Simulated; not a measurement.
# SiO2 (P3_121): Cu_Si, q = 0, part 2 of 2

Aim: the structure, spin and electronic states of Cu_Si in SiO2 (P3_121) with charge 0. The model is a cell of 72 host atoms with 1 Si taken out and 1 Cu put in.

Plane-wave PAW DFT, r2SCAN; relaxation and single points of a defect supercell.

So far: Starting point; Geometry, r2SCAN.

## Step 3: Single point on the relaxed structure

Level of this step: plane-wave PAW DFT, r2SCAN; single point of a neutral defect supercell on the structure relaxed with r2SCAN; PAW set soft_1.

Defect states can disperse in a cell of this size, so the energy is taken again at a 2×2×2 shifted mesh, on the relaxed structure. This run also reports how far each state near the gap is spread, and the spin density at the nuclei.

The sampling is now a 2×2×2 shifted mesh.

The input, q0_M3.point/input.yaml:

```yaml
crystal:
  checkpoint: "../q0_M3.relax.run"
  host: checkpoint
basis:
  ecutwfc: 500
  xc_grid: 2
hamiltonian:
  xc: r2scan
  pseudopotentials: { kind: paw, paw: { folder: soft_1 } }
kpoints:
  mp_grid: { grid: [2, 2, 2], shift: [0.5, 0.5, 0.5] }
magnetization:
  spin_polarized: true
  initial_magnetization: 3
  spin_locking: { lock_magnetization: hard }
scf:
  occupations: { method: fermi_dirac, width: 0.01 }
  max_iter: 60
output:
  forces: true
  eigenvalues: true
  charged_corrections:
    epsilon: [2.49, 2.49, 2.52]
    static_epsilon: [4.64, 4.64, 4.86]
    defect_position: [0.265514, 0.265514, 0.5]
  eigenstates: { localisation: true }
  populations: true
  efg: {}
checkpoint:
  read: "../q0_M3.relax.run"
  write: "../q0_M3.point.run"
  compress: false
  write_wavefunctions: false
  write_every: 100000
```

Run with:

```
$ dft run input.yaml --threads 4 --pin off --max-ram 15073MiB --backend cpu --events-out ev --progress --plain --runs-dir out
```

Numbers of over 12 decimals in the logs are rounded to 6 here.

Output:

```text
[...]
crystal.checkpoint: the structure is that of <dir>, a `relax` run, at its step 6: its result, under r2scan at a charge of 0 e; 72 atoms read, 1 with a starting moment; crystal.structure_sha256 for this input is
[...]
Crystal: 72 atoms, lattice volume = 908.797 Å³
Basis set: ecut = 500 eV, 23025 PW (Γ), exchange–correlation on 144×144×160 points (8 copies of the dense FFT grid, shifted against one another)
Bands: 273, of which v1, the nominal top of the filled ones, is band 200 counted from 1 (199 counted from 0)
Symmetry: 1 space group operations
[...]
k-points: 4 of 8 (time reversal used)
[...]
Stability of the state it starts from, as read at its close in the collinear treatment: not read, because the mixer in use, unlike msr1, does not test its closes by its own steps (another_mixer); its run was given moments
Starting moments: Σ|m| = 3 μB on 1 of 72 sites; this step starts from the density that it was given
[...]
SCF iter   6: F=-48703.824205 eV  HF=-48703.824205 eV  |F-HF|=4.79e-8  |Δ(HF+E_count)|=   7.02e-8  Δρ=2.21e-6 (↑1.87e-6 ↓2.21e-6)  dr2=8.53e-8  dr2_τ=8.00e-10  dr2_m=2.20e-9  M=3.000 μB ∫|m|=3.163 μB  ethr=2.51e-11  ⟨swp⟩=8.0  Hψ=7386  notcnv=0
SCF 1 converged in 6 iterations: F = -48703.824205 eV  dr2 = 8.53e-8
[...]
this state was not tested for a lower state beside it, because the mixer in use, unlike msr1, does not test its closes by its own steps (another_mixer; see scf.mixing.algorithm and scf.lower_state_search)
SCF converged after 6 iterations
Magnetization: 3.0000 μB (201.0000 up, 198.0000 down)
Absolute magnetization: 3.1671 μB (∫|ρ↑−ρ↓|, with the PAW one-centre terms)
[...]
Per-site moments (μB) at R_I (Å): [(-1.3182439549556188e-5, 0.665689), (0.00130766, 0.664401), (-5.181077278367153e-5, 0.664595), [... 69 left out ...]
Free energy (F): -48703.824205 eV
[...]
Internal energy: -48703.824205 eV  (E = F + TS)
E sigma→0 (E₀):  -48703.824205 eV
Fermi energy:    2.857184 (↑ 5.610527, ↓ 2.857184) eV
[...]
--- Forces (eV/Å), atoms counted from 1 ---
  atom   1  Si     0.00247694     0.00823560     0.00575723
  atom   2  Si    -0.02297893     0.01229847    -0.00688101
  [... 1 atom left out ...]
  atom   4  O      0.01070974     0.00044425     0.01029223
  [... 4 atoms left out ...]
  atom   9  O     -0.00389074    -0.00473526     0.00365397
  atom  10  Cu    -0.00158399    -0.00641547    -0.00999698
  [... 1 atom left out ...]
  atom  12  Si     0.01910684    -0.00724455     0.00146638
  [... 1 atom left out ...]
  atom  14  O     -0.00829445    -0.00152900     0.00789368
  [... 1 atom left out ...]
  atom  16  O     -0.00061808     0.00594493    -0.00330526
  [... 13 atoms left out ...]
  atom  30  Si     0.00357988     0.00765169    -0.00750286
  [... 1 atom left out ...]
  atom  32  O     -0.00244154    -0.00277922     0.00502325
  [... 5 atoms left out ...]
  atom  38  Si     0.00823360     0.00382802    -0.00705480
  [... 34 atoms left out ...]
  max |Σ_I F_I| component: 9.48e-4 eV/Å
--- PAW observables at the nuclei: V_zz in 10²¹ V/m², potentials from the cell's mean, atoms counted from 1 ---
  [... 2 lines on atoms farther from the defect left out ...]
  atom   2  Si V_zz =    -0.748422   η = 0.3742   by run symmetry: allowed
            electrostatic potential = -1354.251975 V   contact ρ = 12845.646371 e/Å³   contact ρ_s (e/Å³): all electrons -0.010674, valence -0.009328
  [... 2 lines on atoms farther from the defect left out ...]
  atom   4  O  V_zz =    +8.915834   η = 0.7301   by run symmetry: allowed
[...]
atom   9  O  V_zz =    +9.890065   η = 0.5055   by run symmetry: allowed
[...]
atom  10  Cu V_zz =    -1.165425   η = 0.5763   by run symmetry: allowed
[...]
atom  12  Si V_zz =    -0.736273   η = 0.3737   by run symmetry: allowed
[...]
atom  14  O  V_zz =    +9.848407   η = 0.5054   by run symmetry: allowed
[...]
atom  16  O  V_zz =    +8.898671   η = 0.7318   by run symmetry: allowed
[...]
atom  30  Si V_zz =    +1.133170   η = 0.8403   by run symmetry: allowed
[...]
atom  32  O  V_zz =    +9.054972   η = 0.2133   by run symmetry: allowed
[...]
atom  38  Si V_zz =    +1.143434   η = 0.8355   by run symmetry: allowed
[...]
--- Band table (eV; the first three rows and the last of 8) ---
[...]
[... further k-points left out ...]
--- Löwdin populations: 72 sites ---
  site symbol       q [e]    m [muB]
     0     Si      2.1981    -0.0002
     1     Si      2.2242    -0.0084
  [... 1 atom left out ...]
     3      O      6.7565     0.4607
  [... 4 atoms left out ...]
     8      O      6.7505     0.4688
     9     Cu     17.3348     0.9543
  [... 1 atom left out ...]
    11     Si      2.2241    -0.0084
  [... 1 atom left out ...]
    13      O      6.7506     0.4687
  [... 1 atom left out ...]
    15      O      6.7563     0.4613
  [... 13 atoms left out ...]
    29     Si      2.2247    -0.0107
  [... 1 atom left out ...]
    31      O      6.7871     0.0067
  [... 5 atoms left out ...]
    37     Si      2.2246    -0.0107
  [... 34 atoms left out ...]
  spilling = 0.013129 (of n_electrons = 399.000000)
```

Run time: 3.5 min. Hardware: 4 threads of Arm Neoverse V2, shared host; peak memory 6.3 GiB; 13 min of CPU time.

Under r2SCAN at a 2×2×2 shifted mesh the largest force component on this structure is 0.02 eV/Å.

States next to the filling edge at the first k-point, on the run's own zero (eigenstates.tsv). The participation number counts the atoms that a state is spread over, of 72; bands count from 0.

```
spin  band  energy (eV)  occupation  participation  largest share on  share
down   192        1.965        1.00           33.5               O70   0.07
down   193        1.992        1.00           43.0                O9   0.04
down   194        2.014        1.00           38.9               O54   0.06
down   195        2.168        1.00            9.3               O16   0.23
down   196        2.186        1.00           11.2                O4   0.17
down   197        2.445        1.00            7.5                O9   0.22
down   198        3.269        0.00            4.3              Cu10   0.41
down   199        3.430        0.00            4.5              Cu10   0.39
down   200        3.560        0.00            4.7              Cu10   0.38
down   201        9.527        0.00           67.7               O61   0.02
down   202       10.246        0.00           57.5                O8   0.03
  up   195        1.927        1.00           34.5                O9   0.06
  up   196        1.952        1.00           35.4               O13   0.05
  up   197        1.983        1.00           37.6               O68   0.05
  up   198        2.013        1.00           39.7               O14   0.06
  up   199        2.079        1.00           20.5                O9   0.10
  up   200        2.152        1.00           12.4              Cu10   0.14
  up   201        9.487        0.00           67.2               O16   0.02
  up   202       10.194        0.00           55.3                O4   0.03
  up   203       10.233        0.00           57.7               O40   0.03
  up   204       10.400        0.00           65.3               O13   0.02
  up   205       10.915        0.00           63.5               O59   0.03
```

Under r2SCAN at the first k-point of a 2×2×2 shifted mesh, the highest filled state is spin down, spread over 7 of 72 atoms, and the lowest empty one, 0.82 eV above it, is spin down, spread over 4 of 72 atoms.

Valence electrons by atom (Löwdin), nearest atoms first, with the excess over far atoms of the same element, which can also hold differences between inequivalent host sites (the log counts sites from 0):

```
atom  distance from the centre (Å)  electrons  excess
Cu10                          0.04     17.335       -
 O16                          1.77      6.756  -0.035
  O4                          1.77      6.757  -0.035
  O9                          1.82      6.750  -0.041
 O14                          1.82      6.751  -0.041
Si12                          3.08      2.224   0.025
 Si2                          3.09      2.224   0.025
Si38                          3.13      2.225   0.026
```

The largest moments in the atoms' spheres: Cu10 1.12, O9 0.33, O14 0.33, O16 0.33, O4 0.33, O40 0.04 μB.

Contact couplings A = (2/3) μ0 ge μB gN μN ρs / (2S h), for each element's most abundant magnetic isotope:

```
atom  isotope  distance from the centre (Å)  contact spin density (e/Å³)  A (MHz)
Cu10     63Cu                          0.04                        -3.19   -186.6
  O4      17O                          1.77                        0.793    -23.7
 O16      17O                          1.77                        0.793    -23.7
 O14      17O                          1.82                        0.708    -21.2
  O9      17O                          1.82                        0.708    -21.2
Si38     29Si                          3.13                      -0.0853      3.7
Si30     29Si                          3.14                      -0.0842      3.7
 O33      17O                          4.24                       0.0905     -2.7
 O44      17O                          4.25                       0.0894     -2.7
 O40      17O                          4.26                       0.0297     -0.9
```

From the caveats of place-levels on the r2SCAN run of this state at a 2×2×2 shifted mesh, each cut to its opening words:

- charge 0 (3 μB): its displacements don't fall off away from the defect: farther atoms stand 0.03 Å off the host's places
- charge 0 (3 μB): flagged: stability check not made

## Step 4: Summary of results

* charge: 0
* total moment: 3.00 μB, locked in the input
* energy gained in the first finished relaxation of this state as set up: 4.72 eV, from the randomly displaced start
* largest displacement from the ideal sites: 0.30 Å
* neighbours of Cu10: O 1.79, O 1.79, O 1.80, O 1.80, Si 3.10, Si 3.10, Si 3.12, Si 3.12 Å
* move of Cu10 off its site: 0.04 Å
* highest filled state at the first k-point: spin down, spread over 7 of 72 atoms
* lowest empty state at the first k-point: 0.82 eV above it, spin down, spread over 4 of 72 atoms
* largest moment in an atom's sphere: 1.12 μB on Cu10
* largest contact hyperfine coupling: -187 MHz (63Cu, Cu10)

What this shows: At charge 0 the cell relaxes by 4.72 eV from its start (a figure that depends in part on that start) in its first finished relaxation; after the last one (r2SCAN) atoms stand up to 0.30 Å from the ideal sites; at the first k-point the highest filled state is spread over 7 of 72 atoms and the lowest empty one lies 0.82 eV above it. place-levels (r2SCAN) holds charge 0 at 3 μB (lowest) and 1 μB (0.24 eV over the lowest), and puts (+1/0) at 0.00 eV (with band filling) and (0/−1) at 1.62 eV above the valence top, with a gap of 6.60 eV. The energy fell by 4.723 eV from the randomly displaced start; against the sites as typed, O9 ends farthest off, by 0.30 Å, once the mean shift is taken out. Keep in mind: r2SCAN makes the gap too small and tends to spread out bound carriers.

[Logs are printed without paths, hosts, clocks, repeated set-up lines and the standing remarks that a program may print on its own settings, such as how far it seeks lower states.]

[Hosts, paths, dates, database ids (printed as entryN), source tags and the programs' standing remarks are cut or masked in the printed files.]

[A defect's name tells the site on which it was built; relaxed atoms can leave that site.]

[For some hosts the program warned that the k-mesh of the response run may be too coarse for force constants and the static dielectric constant; such warnings are not shown here.]
